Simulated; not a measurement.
# Co_Li (0) in a 54-atom cell of LiF (Fm-3m)

Wanted: the geometry of Co_Li at charge 0 in LiF (Fm-3m), and the states that it brings. We take a cell of 54 host atoms with 1 Li taken out and 1 Co put in.

Main program and level: unnamed code; plane-wave PAW DFT, PBEsol; relaxation and single points of a defect supercell.

## Step 1: The starting structure

The cell holds 54 atoms: 26 Li, 27 F and 1 Co. Its edges and angles: a = 8.499 Å, b = 8.499 Å, c = 8.499 Å, α = 60.0°, β = 60.0°, γ = 60.0°. It derives from LiF (space group Fm-3m). Nearest the centre at fractional (0.667, 0.667, 0.333): Co51 at 0.00 Å, F28 at 2.00 Å, F34 at 2.00 Å, F32 at 2.00 Å, F44 at 2.00 Å, F46 at 2.00 Å, F50 at 2.00 Å, Li13 at 2.83 Å.

Known beforehand: the electronic dielectric constant, 2.09, and the static one, 9.46, from a response run on this crystal (DFPT, PBEsol) at that run's own cell.

The cell's shortest repeat is 8.5 Å.

## Step 2: Relaxing the atoms, PBEsol

Random displacements of about 0.05 Å break the site symmetry at the start, so that the relaxation can reach a distorted minimum if there is one. Forces are taken at one point at (¼, ¼, ¼).

A first try with fixed occupations did not converge (166 cycles in all, 51 s). This run has a Fermi–Dirac width of 0.01 eV.

File q0.relax_smeared/input.yaml:

```yaml
crystal:
  lattice:
    - [0.0, 6.00988155, 6.00988155]
    - [6.00988155, 0.0, 6.00988155]
    - [6.00988155, 6.00988155, 0.0]
  atoms:
    - { symbol: Li, position: [0.0, 0.0, 0.0] }
    - { symbol: F, position: [0.16666667, 0.16666667, 0.16666667] }
    - { symbol: Li, position: [0.0, 0.0, 0.33333333] }
    - { symbol: F, position: [0.16666667, 0.16666667, 0.5] }
    - { symbol: Li, position: [0.0, 0.0, 0.66666667] }
    - { symbol: F, position: [0.16666667, 0.16666667, 0.83333333] }
    - { symbol: Li, position: [0.0, 0.33333333, 0.0] }
    - { symbol: F, position: [0.16666667, 0.5, 0.16666667] }
    - { symbol: Li, position: [0.0, 0.33333333, 0.33333333] }
    - { symbol: F, position: [0.16666667, 0.5, 0.5] }
    - { symbol: Li, position: [0.0, 0.33333333, 0.66666667] }
    - { symbol: F, position: [0.16666667, 0.5, 0.83333333] }
    - { symbol: Li, position: [0.0, 0.66666667, 0.0] }
    - { symbol: F, position: [0.16666667, 0.83333333, 0.16666667] }
    - { symbol: Li, position: [0.0, 0.66666667, 0.33333333] }
    - { symbol: F, position: [0.16666667, 0.83333333, 0.5] }
    - { symbol: Li, position: [0.0, 0.66666667, 0.66666667] }
    - { symbol: F, position: [0.16666667, 0.83333333, 0.83333333] }
    - { symbol: Li, position: [0.33333333, 0.0, 0.0] }
    - { symbol: F, position: [0.5, 0.16666667, 0.16666667] }
    - { symbol: Li, position: [0.33333333, 0.0, 0.33333333] }
    - { symbol: F, position: [0.5, 0.16666667, 0.5] }
    - { symbol: Li, position: [0.33333333, 0.0, 0.66666667] }
    - { symbol: F, position: [0.5, 0.16666667, 0.83333333] }
    - { symbol: Li, position: [0.33333333, 0.33333333, 0.0] }
    - { symbol: F, position: [0.5, 0.5, 0.16666667] }
    - { symbol: Li, position: [0.33333333, 0.33333333, 0.33333333] }
    - { symbol: F, position: [0.5, 0.5, 0.5] }
    - { symbol: Li, position: [0.33333333, 0.33333333, 0.66666667] }
    - { symbol: F, position: [0.5, 0.5, 0.83333333] }
    - { symbol: Li, position: [0.33333333, 0.66666667, 0.0] }
    - { symbol: F, position: [0.5, 0.83333333, 0.16666667] }
    - { symbol: Li, position: [0.33333333, 0.66666667, 0.33333333] }
    - { symbol: F, position: [0.5, 0.83333333, 0.5] }
    - { symbol: Li, position: [0.33333333, 0.66666667, 0.66666667] }
    - { symbol: F, position: [0.5, 0.83333333, 0.83333333] }
    - { symbol: Li, position: [0.66666667, 0.0, 0.0] }
    - { symbol: F, position: [0.83333333, 0.16666667, 0.16666667] }
    - { symbol: Li, position: [0.66666667, 0.0, 0.33333333] }
    - { symbol: F, position: [0.83333333, 0.16666667, 0.5] }
    - { symbol: Li, position: [0.66666667, 0.0, 0.66666667] }
    - { symbol: F, position: [0.83333333, 0.16666667, 0.83333333] }
    - { symbol: Li, position: [0.66666667, 0.33333333, 0.0] }
    - { symbol: F, position: [0.83333333, 0.5, 0.16666667] }
    - { symbol: Li, position: [0.66666667, 0.33333333, 0.33333333] }
    - { symbol: F, position: [0.83333333, 0.5, 0.5] }
    - { symbol: Li, position: [0.66666667, 0.33333333, 0.66666667] }
    - { symbol: F, position: [0.83333333, 0.5, 0.83333333] }
    - { symbol: Li, position: [0.66666667, 0.66666667, 0.0] }
    - { symbol: F, position: [0.83333333, 0.83333333, 0.16666667] }
    - { symbol: Co, position: [0.66666667, 0.66666667, 0.33333333] }
    - { symbol: F, position: [0.83333333, 0.83333333, 0.5] }
    - { symbol: Li, position: [0.66666667, 0.66666667, 0.66666667] }
    - { symbol: F, position: [0.83333333, 0.83333333, 0.83333333] }
  host:
    repeats: [3, 3, 3]
    atoms:
      - { symbol: Li, position: [0.0, 0.0, 0.0] }
      - { symbol: F, position: [0.5, 0.5, 0.5] }
basis:
  ecutwfc: 420
  xc_grid: 2
hamiltonian:
  xc: pbesol
  pseudopotentials: { kind: paw, paw: { folder: soft_1 }, xc_functional: pbe }
kpoints:
  mp_grid: { grid: [1, 1, 1], shift: [0.25, 0.25, 0.25] }
scf:
  occupations: { method: fermi_dirac, width: 0.01 }
  max_iter: 80
output:
  forces: true
  charged_corrections:
    epsilon: 2.09
    static_epsilon: 9.46
    defect_position: [0.666667, 0.666667, 0.333333]
relax:
  f_tol: 0.02
  max_steps: 80
  random_displacement: { amplitude: 0.05, seed: 2315 }
checkpoint:
  write: "../q0.relax_smeared.run"
  compress: false
  write_wavefunctions: true
  write_every: 100000
```

Started as:

```sh
$ dft run input.yaml --threads 4 --pin off --max-ram 7536MiB --backend cpu --events-out ev --progress --plain --runs-dir out
```

Numbers of over 12 decimals in the logs are rounded to 6 here.

What it wrote:

```text
[... repeated set-up lines and file paths are left out, and long positions are rounded to six places ...]
Engine: dft, aarch64-unknown-linux-gnu
Pseudopotentials: kind: paw
Pseudopotential: Li, paw, valence charge 3, recommended cutoff 420 eV (normal), soft_1/Li.paw
Pseudopotential: F, paw, valence charge 7, recommended cutoff 420 eV (normal), soft_1/F.paw
Pseudopotential: Co, paw, valence charge 17, recommended cutoff 420 eV (normal), soft_1/Co.paw
Functional definition: PBEsol
  exchange = pbesol_x
  correlation = pbesol_c
Crystal: 54 atoms, lattice volume = 434.138 Å³
Basis set: ecut = 420 eV, 8441 PW (Γ), exchange–correlation on 120×120×120 points (8 copies of the dense FFT grid, shifted against one another)
Bands: 196, of which v1, the nominal top of the filled ones, is band 142 counted from 1 (141 counted from 0)
Symmetry: 1 space group operations
k-points: 1
Non-local potential: Li, projectors of the file, l = 0: 3, l = 1: 2, l = 2: 1
Non-local potential: F, projectors of the file, l = 0: 2, l = 1: 2, l = 2: 1
Non-local potential: Co, projectors of the file, l = 0: 3, l = 1: 2, l = 2: 3, l = 3: 1
PAW form: soft (Blöchl's): semilocal exchange-correlation on the pseudo side does not see the compensation charge
PAW frozen core: F, regenerated for the run's functional, and the local potential with it (the file was generated under x = pbe(κ = 0.804, μ = 0.219515), c = pbe(β = 0.066725))
PAW frozen core: Co, regenerated for the run's functional, and the local potential with it (the file was generated under x = pbe(κ = 0.804, μ = 0.219515), c = pbe(β = 0.066725))
PAW one-centre angular grid: Li, 110 points (default); XC on 64 Gauss nodes
PAW one-centre angular grid: F, 110 points (default); XC on 64 Gauss nodes
PAW one-centre angular grid: Co, 590 points (default); XC on 64 Gauss nodes
Initial density: superposition of atomic densities (chi_scale 0.1, normalization cell, long waves kept (reshape's long-wave potential 0.76 eV rms))
Initial wavefunctions: pseudopotential atomic-orbital guess
Functional: x = pbesol(κ = 0.804, μ = 0.123457), c = pbesol(β = 0.046)
SCF iter   1: F=—  HF=-32121.149242 eV  |F-HF|=—  |Δ(HF+E_count)|=         —  Δρ=2.57e-1  dr2=2.63e2  ethr=3.10e-3  ⟨swp⟩=6.0  Hψ=814  notcnv=0  defer=19
preconditioner: auto → Resta (q_TF=auto, 2.542 Å⁻¹)  ε∞=2.9  [insulator: Δε(μ)=0.067 eV  Ē_g=19.317 eV  σ=0.010 eV  W_gap=0.93  n_scr=112 (ndim 8)  ℏωp=26.7 eV  f_vac=0.000  D(μ)=12.81/eV (n_scr^D=88)  ε∞_Penn≈2.9]
SCF iter   2: F=—  HF=-32079.466869 eV  |F-HF|=—  |Δ(HF+E_count)|=    4.17e1  Δρ=2.29e-1  dr2=1.52e2  ethr=3.10e-3  ⟨swp⟩=7.0  Hψ=549  notcnv=0  defer=46
SCF iter   3: F=—  HF=-32063.221272 eV  |F-HF|=—  |Δ(HF+E_count)|=    1.62e1  Δρ=7.53e-2  dr2=2.51e1  ethr=3.10e-3  ⟨swp⟩=3.0  Hψ=529  notcnv=0  defer=44
SCF iter   4: F=—  HF=-32060.229560 eV  |F-HF|=—  |Δ(HF+E_count)|=    2.99e0  Δρ=4.99e-2  dr2=4.32e0  ethr=3.10e-3  ⟨swp⟩=2.0  Hψ=240  notcnv=0  defer=44
SCF iter   5: F=—  HF=-32058.863164 eV  |F-HF|=—  |Δ(HF+E_count)|=    1.37e0  Δρ=3.91e-2  dr2=2.34e0  ethr=1.52e-3  ⟨swp⟩=2.0  Hψ=375  notcnv=0  defer=47
SCF iter   6: F=—  HF=-32059.950113 eV  |F-HF|=—  |Δ(HF+E_count)|=    1.09e0  Δρ=4.49e-2  dr2=2.52e0  ethr=8.24e-4  ⟨swp⟩=2.0  Hψ=378  notcnv=0  defer=44
SCF iter   7: F=—  HF=-32059.206202 eV  |F-HF|=—  |Δ(HF+E_count)|=   7.44e-1  Δρ=3.70e-2  dr2=1.77e0  ethr=8.24e-4  ⟨swp⟩=2.0  Hψ=230  notcnv=0  defer=44
SCF iter   8: F=—  HF=-32059.649058 eV  |F-HF|=—  |Δ(HF+E_count)|=   4.43e-1  Δρ=4.32e-2  dr2=2.23e0  ethr=6.25e-4  ⟨swp⟩=2.0  Hψ=294  notcnv=0  defer=47
SCF iter   9: F=—  HF=-32059.616950 eV  |F-HF|=—  |Δ(HF+E_count)|=   3.21e-2  Δρ=4.26e-2  dr2=2.09e0  ethr=6.25e-4  ⟨swp⟩=2.0  Hψ=227  notcnv=0  defer=49
SCF iter  10: F=—  HF=-32058.824779 eV  |F-HF|=—  |Δ(HF+E_count)|=   7.92e-1  Δρ=3.34e-2  dr2=1.25e0  ethr=6.25e-4  ⟨swp⟩=2.0  Hψ=152  notcnv=0  defer=49
SCF iter  11: F=—  HF=-32059.014426 eV  |F-HF|=—  |Δ(HF+E_count)|=   1.90e-1  Δρ=3.35e-2  dr2=1.22e0  ethr=4.42e-4  ⟨swp⟩=2.0  Hψ=237  notcnv=0  defer=44
SCF iter  12: F=—  HF=-32058.807593 eV  |F-HF|=—  |Δ(HF+E_count)|=   2.07e-1  Δρ=3.07e-2  dr2=1.03e0  ethr=4.28e-4  ⟨swp⟩=2.0  Hψ=153  notcnv=0  defer=44
SCF iter  13: F=—  HF=-32058.723839 eV  |F-HF|=—  |Δ(HF+E_count)|=   8.38e-2  Δρ=3.08e-2  dr2=1.06e0  ethr=3.64e-4  ⟨swp⟩=2.0  Hψ=153  notcnv=0  defer=44
SCF iter  14: F=—  HF=-32058.692780 eV  |F-HF|=—  |Δ(HF+E_count)|=   3.11e-2  Δρ=2.58e-2  dr2=7.31e-1  ethr=3.64e-4  ⟨swp⟩=1.0  Hψ=152  notcnv=0  defer=44
SCF iter  15: F=—  HF=-32058.673673 eV  |F-HF|=—  |Δ(HF+E_count)|=   1.91e-2  Δρ=1.34e-2  dr2=1.96e-1  ethr=2.58e-4  ⟨swp⟩=1.0  Hψ=152  notcnv=0  defer=44
SCF iter  16: F=—  HF=-32058.671614 eV  |F-HF|=—  |Δ(HF+E_count)|=   2.06e-3  Δρ=1.05e-2  dr2=1.22e-1  ethr=6.92e-5  ⟨swp⟩=1.0  Hψ=226  notcnv=0  defer=44
SCF iter  17: F=—  HF=-32058.669082 eV  |F-HF|=—  |Δ(HF+E_count)|=   2.53e-3  Δρ=4.20e-4  dr2=2.30e-4  ethr=4.29e-5  ⟨swp⟩=1.0  Hψ=152  notcnv=0  defer=44
SCF iter  18: F=—  HF=-32058.669483 eV  |F-HF|=—  |Δ(HF+E_count)|=   4.01e-4  Δρ=1.47e-3  dr2=2.51e-3  ethr=8.09e-8  ⟨swp⟩=2.0  Hψ=154  notcnv=0  defer=44
SCF iter  19: F=—  HF=-32058.669456 eV  |F-HF|=—  |Δ(HF+E_count)|=   2.64e-5  Δρ=1.18e-3  dr2=1.53e-3  ethr=8.09e-8  ⟨swp⟩=1.0  Hψ=152  notcnv=0  defer=44
SCF iter  20: F=—  HF=-32058.669472 eV  |F-HF|=—  |Δ(HF+E_count)|=   1.56e-5  Δρ=1.55e-3  dr2=2.63e-3  ethr=8.09e-8  ⟨swp⟩=1.0  Hψ=152  notcnv=0  defer=44
SCF iter  21: F=—  HF=-32058.669413 eV  |F-HF|=—  |Δ(HF+E_count)|=   5.85e-5  Δρ=1.38e-4  dr2=2.22e-5  ethr=8.09e-8  ⟨swp⟩=1.0  Hψ=152  notcnv=0  defer=44
SCF iter  22: F=—  HF=-32058.669413 eV  |F-HF|=—  |Δ(HF+E_count)|=   7.40e-7  Δρ=9.74e-5  dr2=1.05e-5  ethr=3.52e-9  ⟨swp⟩=4.0  Hψ=489  notcnv=0
SCF iter  23: F=-32058.669411 eV  HF=-32058.669412 eV  |F-HF|=1.62e-6  |Δ(HF+E_count)|=   2.22e-7  Δρ=3.37e-5  dr2=1.32e-6  ethr=3.52e-9  ⟨swp⟩=3.0  Hψ=346  notcnv=0
SCF 1 converged in 23 iterations: F = -32058.669411 eV  dr2 = 1.32e-6
  greatest PAW one-centre occupation: 1.004 electrons in one spin orbital (limit 2), on the Co atom at site 50 (counted from 0), in its partial waves of l = 1
relax step   1: F+E_penalty+E_count = -32058.66941071 eV  Δ(F+E_penalty+E_count) = +0.000e0 eV  max|allowed force component| = 2.408e0 eV/Å  Δτ_max = 0.0000 Å  (23 SCF iters, dr2 threshold 1.00e-5 eV, accepted)
[... the SCF cycles and remarks between the steps are left out from here to the last step ...]
relax step   2: F+E_penalty+E_count = -32059.19378869 eV  Δ(F+E_penalty+E_count) = -5.244e-1 eV  max|allowed force component| = 1.287e0 eV/Å  Δτ_max = 0.0668 Å  (12 SCF iters, dr2 threshold 1.00e-4 eV, accepted)
relax step   3: F+E_penalty+E_count = -32059.50629691 eV  Δ(F+E_penalty+E_count) = -3.125e-1 eV  max|allowed force component| = 4.694e-2 eV/Å  Δτ_max = 0.0973 Å  (33 SCF iters, dr2 threshold 1.00e-4 eV, accepted)
relax step   4: F+E_penalty+E_count = -32059.50630558 eV  Δ(F+E_penalty+E_count) = -8.677e-6 eV  max|allowed force component| = 4.714e-2 eV/Å  Δτ_max = 0.0000 Å  (6 SCF iters, accepted)
SCF iter   1: F=—  HF=-32059.515586 eV  |F-HF|=—  |Δ(HF+E_count)|=         —  Δρ=1.65e-2  dr2=3.11e-1  ethr=8.60e-5  ⟨swp⟩=4.0  Hψ=402  notcnv=0  defer=44
SCF iter   2: F=—  HF=-32060.140360 eV  |F-HF|=—  |Δ(HF+E_count)|=   6.25e-1  Δρ=3.79e-2  dr2=1.56e0  ethr=8.60e-5  ⟨swp⟩=2.0  Hψ=376  notcnv=0  defer=44  recentre
SCF iter   3: F=—  HF=-32059.643679 eV  |F-HF|=—  |Δ(HF+E_count)|=   4.97e-1  Δρ=3.21e-2  dr2=1.14e0  ethr=8.60e-5  ⟨swp⟩=2.0  Hψ=301  notcnv=0  defer=44
SCF iter   4: F=—  HF=-32059.510267 eV  |F-HF|=—  |Δ(HF+E_count)|=   1.33e-1  Δρ=6.90e-3  dr2=5.54e-2  ethr=8.60e-5  ⟨swp⟩=2.0  Hψ=228  notcnv=0  defer=44
SCF iter   5: F=—  HF=-32059.658648 eV  |F-HF|=—  |Δ(HF+E_count)|=   1.48e-1  Δρ=3.25e-2  dr2=1.17e0  ethr=1.95e-5  ⟨swp⟩=2.0  Hψ=301  notcnv=0  defer=44  recentre
SCF iter   6: F=—  HF=-32059.530079 eV  |F-HF|=—  |Δ(HF+E_count)|=   1.29e-1  Δρ=2.45e-2  dr2=6.72e-1  ethr=1.95e-5  ⟨swp⟩=2.0  Hψ=302  notcnv=0  defer=44
SCF iter   7: F=—  HF=-32059.532028 eV  |F-HF|=—  |Δ(HF+E_count)|=   1.95e-3  Δρ=2.52e-2  dr2=7.08e-1  ethr=1.95e-5  ⟨swp⟩=2.0  Hψ=228  notcnv=0  defer=44
SCF iter   8: F=—  HF=-32059.509828 eV  |F-HF|=—  |Δ(HF+E_count)|=   2.22e-2  Δρ=3.63e-3  dr2=1.47e-2  ethr=1.95e-5  ⟨swp⟩=2.0  Hψ=153  notcnv=0  defer=44
SCF iter   9: F=—  HF=-32059.509850 eV  |F-HF|=—  |Δ(HF+E_count)|=   2.25e-5  Δρ=3.63e-3  dr2=1.48e-2  ethr=5.19e-6  ⟨swp⟩=1.0  Hψ=152  notcnv=0  defer=44
SCF iter  10: F=—  HF=-32059.509585 eV  |F-HF|=—  |Δ(HF+E_count)|=   2.65e-4  Δρ=9.68e-4  dr2=1.07e-3  ethr=5.19e-6  ⟨swp⟩=1.0  Hψ=152  notcnv=0  defer=44
SCF iter  11: F=—  HF=-32059.509612 eV  |F-HF|=—  |Δ(HF+E_count)|=   2.69e-5  Δρ=1.36e-3  dr2=2.08e-3  ethr=3.77e-7  ⟨swp⟩=1.0  Hψ=152  notcnv=0  defer=44
SCF iter  12: F=—  HF=-32059.509605 eV  |F-HF|=—  |Δ(HF+E_count)|=   7.65e-6  Δρ=1.27e-3  dr2=1.82e-3  ethr=3.77e-7  ⟨swp⟩=1.0  Hψ=152  notcnv=0  defer=44
SCF iter  13: F=—  HF=-32059.509575 eV  |F-HF|=—  |Δ(HF+E_count)|=   2.95e-5  Δρ=5.32e-4  dr2=3.18e-4  ethr=3.77e-7  ⟨swp⟩=1.0  Hψ=152  notcnv=0  defer=44
SCF iter  14: F=—  HF=-32059.509517 eV  |F-HF|=—  |Δ(HF+E_count)|=   5.78e-5  Δρ=1.90e-5  dr2=5.60e-7  ethr=1.12e-7  ⟨swp⟩=1.0  Hψ=152  notcnv=0  defer=44
SCF iter  15: F=—  HF=-32059.509735 eV  |F-HF|=—  |Δ(HF+E_count)|=   2.17e-4  Δρ=2.23e-5  dr2=6.06e-7  ethr=1.97e-10  ⟨swp⟩=2.0  Hψ=291  notcnv=0  defer=44
SCF iter  16: F=-32059.509735 eV  HF=-32059.509735 eV  |F-HF|=1.06e-8  |Δ(HF+E_count)|=   1.03e-8  Δρ=2.52e-6  dr2=1.02e-8  ethr=3.52e-11  ⟨swp⟩=2.0  Hψ=495  notcnv=0
SCF 5 converged in 16 iterations: F = -32059.509735 eV  dr2 = 1.02e-8
relax step   5: F+E_penalty+E_count = -32059.50973474 eV  Δ(F+E_penalty+E_count) = -3.429e-3 eV  max|allowed force component| = 9.058e-3 eV/Å  Δτ_max = 0.0138 Å  (16 SCF iters, accepted)
NSCF: frozen V_eff on 1 k-points
the band table was solved once a step of the walk had ended and its energy, with any forces and stress, was formed, with the checks that follow a solve (853 applications of the Hamiltonian). They found nothing against the state; [...]
SCF converged after 16 iterations
Free energy (F): -32059.509735 eV
Harris-Foulkes:  -32059.509735 eV  (|F-HF|=1.06e-8)
Internal energy: -32059.482009 eV  (E = F + TS)
E sigma→0 (E₀):  -32059.495872 eV
Entropy (-TS):   -0.027726 eV (-0.513 meV/atom)
Fermi energy:    7.978054 eV
--- Per-component energies (eV) ---
  E_band       = -3380.394623
  E_kinetic    = 6105.526972
  E_local      = -21590.222039  (includes V_loc(G=0)·N_el)
  E_nonlocal   = 2319.378362
  E_hartree    = 7933.340375
  E_xc         = -2396.637682
  E_vxc        = -3096.084329  (∫ρ·V_xc dr)
  E_paw        = -7500.445093  (= ΣΔE_a)
  E_vpaw       = -2985.695444  (= ΣTr[D̂ρ^β])
  E_aug_tail   = 0.026113  (compensation charges beyond the density's cutoff)
  E_ewald      = -16931.783390
  E_core_change = 1.334371  (= ΣΔE_core)
  E_smearing   = -0.027726  (= −TS)
  E_closure    = -0.000000  (closes the sum)
  Σ components = -32059.509735   (vs F -32059.509735, Δ=0.00e0)
--- Forces (eV/Å), atoms counted from 1 ---
  atom   1  Li     0.00033222     0.00033473     0.00444660
  atom   2  F      0.00009574     0.00028619     0.00022095
  [... 25 atoms left out ...]
  atom  28  F      0.00222608     0.00445972     0.00893369
  [... 3 atoms left out ...]
  atom  32  F      0.00340881     0.00771978     0.00450830
  [... 1 atom left out ...]
  atom  34  F     -0.00721832    -0.00336437    -0.00196623
  atom  35  Li     0.00450412     0.00006655    -0.00391348
  [... 8 atoms left out ...]
  atom  44  F      0.00778917     0.00332819     0.00211004
  [... 1 atom left out ...]
  atom  46  F     -0.00363008    -0.00706493    -0.00412679
  atom  47  Li    -0.00003966     0.00476022    -0.00428672
  [... 2 atoms left out ...]
  atom  50  F     -0.00195729    -0.00403922    -0.00905866
  atom  51  Co    -0.00018935    -0.00081594    -0.00063877
  [... 1 atom left out ...]
  atom  53  Li     0.00228996     0.00249744    -0.00073625
  [... 1 atom left out ...]
  max |Σ_I F_I| component: 2.88e-5 eV/Å
--- Band table (eV) ---
  k-point 0: bands = ["-85.7939", "-49.3390", "-49.3387", "-49.3348", [... 188 left out ...] "18.8606", "18.8611", "18.8638", "19.0222"]
--- Relaxed structure (5 steps of the walk, 5 accepted, 0 SCFs on fresh bases) ---
  F+E_penalty+E_count = -32059.50973474 eV   max|allowed force component| = 9.058e-3 eV/Å
  atoms:
    - { symbol: Li, position: [0.003066, 0.001291, -0.002257] }
    - { symbol: F, position: [0.167898, 0.166154, 0.166197] }
    [... 25 atoms left out ...]
    - { symbol: F, position: [0.491958, 0.490319, 0.508367] }
    [... 3 atoms left out ...]
    - { symbol: F, position: [0.492119, 0.841430, 0.157190] }
    [... 1 atom left out ...]
    - { symbol: F, position: [0.492551, 0.841843, 0.508686] }
    - { symbol: Li, position: [0.333156, 0.666097, 0.667640] }
    [... 8 atoms left out ...]
    - { symbol: F, position: [0.843251, 0.490428, 0.157136] }
    [... 1 atom left out ...]
    - { symbol: F, position: [0.843661, 0.490859, 0.508651] }
    - { symbol: Li, position: [0.667845, 0.331457, 0.667613] }
    [... 2 atoms left out ...]
    - { symbol: F, position: [0.843852, 0.841979, 0.157432] }
    - { symbol: Co, position: [0.667921, 0.666144, 0.332909] }
    [... 1 atom left out ...]
    - { symbol: Li, position: [0.668001, 0.666245, 0.667786] }
    [... 1 atom left out ...]
```

It took 42 s on 4 threads of Arm Neoverse V1, shared host; peak memory 0.91 GiB; 2.5 min of CPU time.

The steps of the relaxation:

```
step  energy less that of the first step (eV)  largest force component (eV/Å)
   1                                   0.0000                          2.4083
   2                                  -0.5244                          1.2868
   3                                  -0.8369                          0.0469
   4                                  -0.8369                          0.0471
   5                                  -0.8403                          0.0091
```

The atoms that moved most (Å, from the sites as typed, ahead of the random displacement, the mean shift of all atoms taken out):

```
atom      dx      dy      dz  length
 F50   0.002   0.003   0.111   0.111
 F28  -0.002  -0.003  -0.111   0.111
 F32  -0.003  -0.109  -0.003   0.109
 F46   0.003   0.109   0.003   0.109
 F44  -0.109  -0.003  -0.002   0.109
 F34   0.109   0.003   0.002   0.109
 Li1   0.000   0.000   0.022   0.022
Li29   0.000   0.000  -0.022   0.022
```

The largest force component ends at 0.0091 eV/Å, within the tolerance of 0.02 eV/Å. The energy fell by 0.84 eV, counted from the randomly displaced start.

Neighbours of Co51 at the end:

```
atom  distance (Å)
 F34         2.112
 F46         2.112
 F44         2.112
 F32         2.113
 F50         2.114
 F28         2.114
 Li9         2.845
Li47         2.845
Li37         2.845
Li13         2.845
Li21         2.845
Li35         2.845
Li39         2.847
Li49         2.847
Li53         2.847
Li45         2.847
```

(Part 1 of 2 ends here.)

[Logs are printed without paths, hosts, clocks, repeated set-up lines and the standing remarks that a program may print on its own settings, such as how far it seeks lower states.]

[Hosts, paths, dates, database ids (printed as entryN), source tags and the programs' standing remarks are cut or masked in the printed files.]

[A defect's name tells the site on which it was built; relaxed atoms can leave that site.]

[For some hosts the program warned that the k-mesh of the response run may be too coarse for force constants and the static dielectric constant; such warnings are not shown here.]
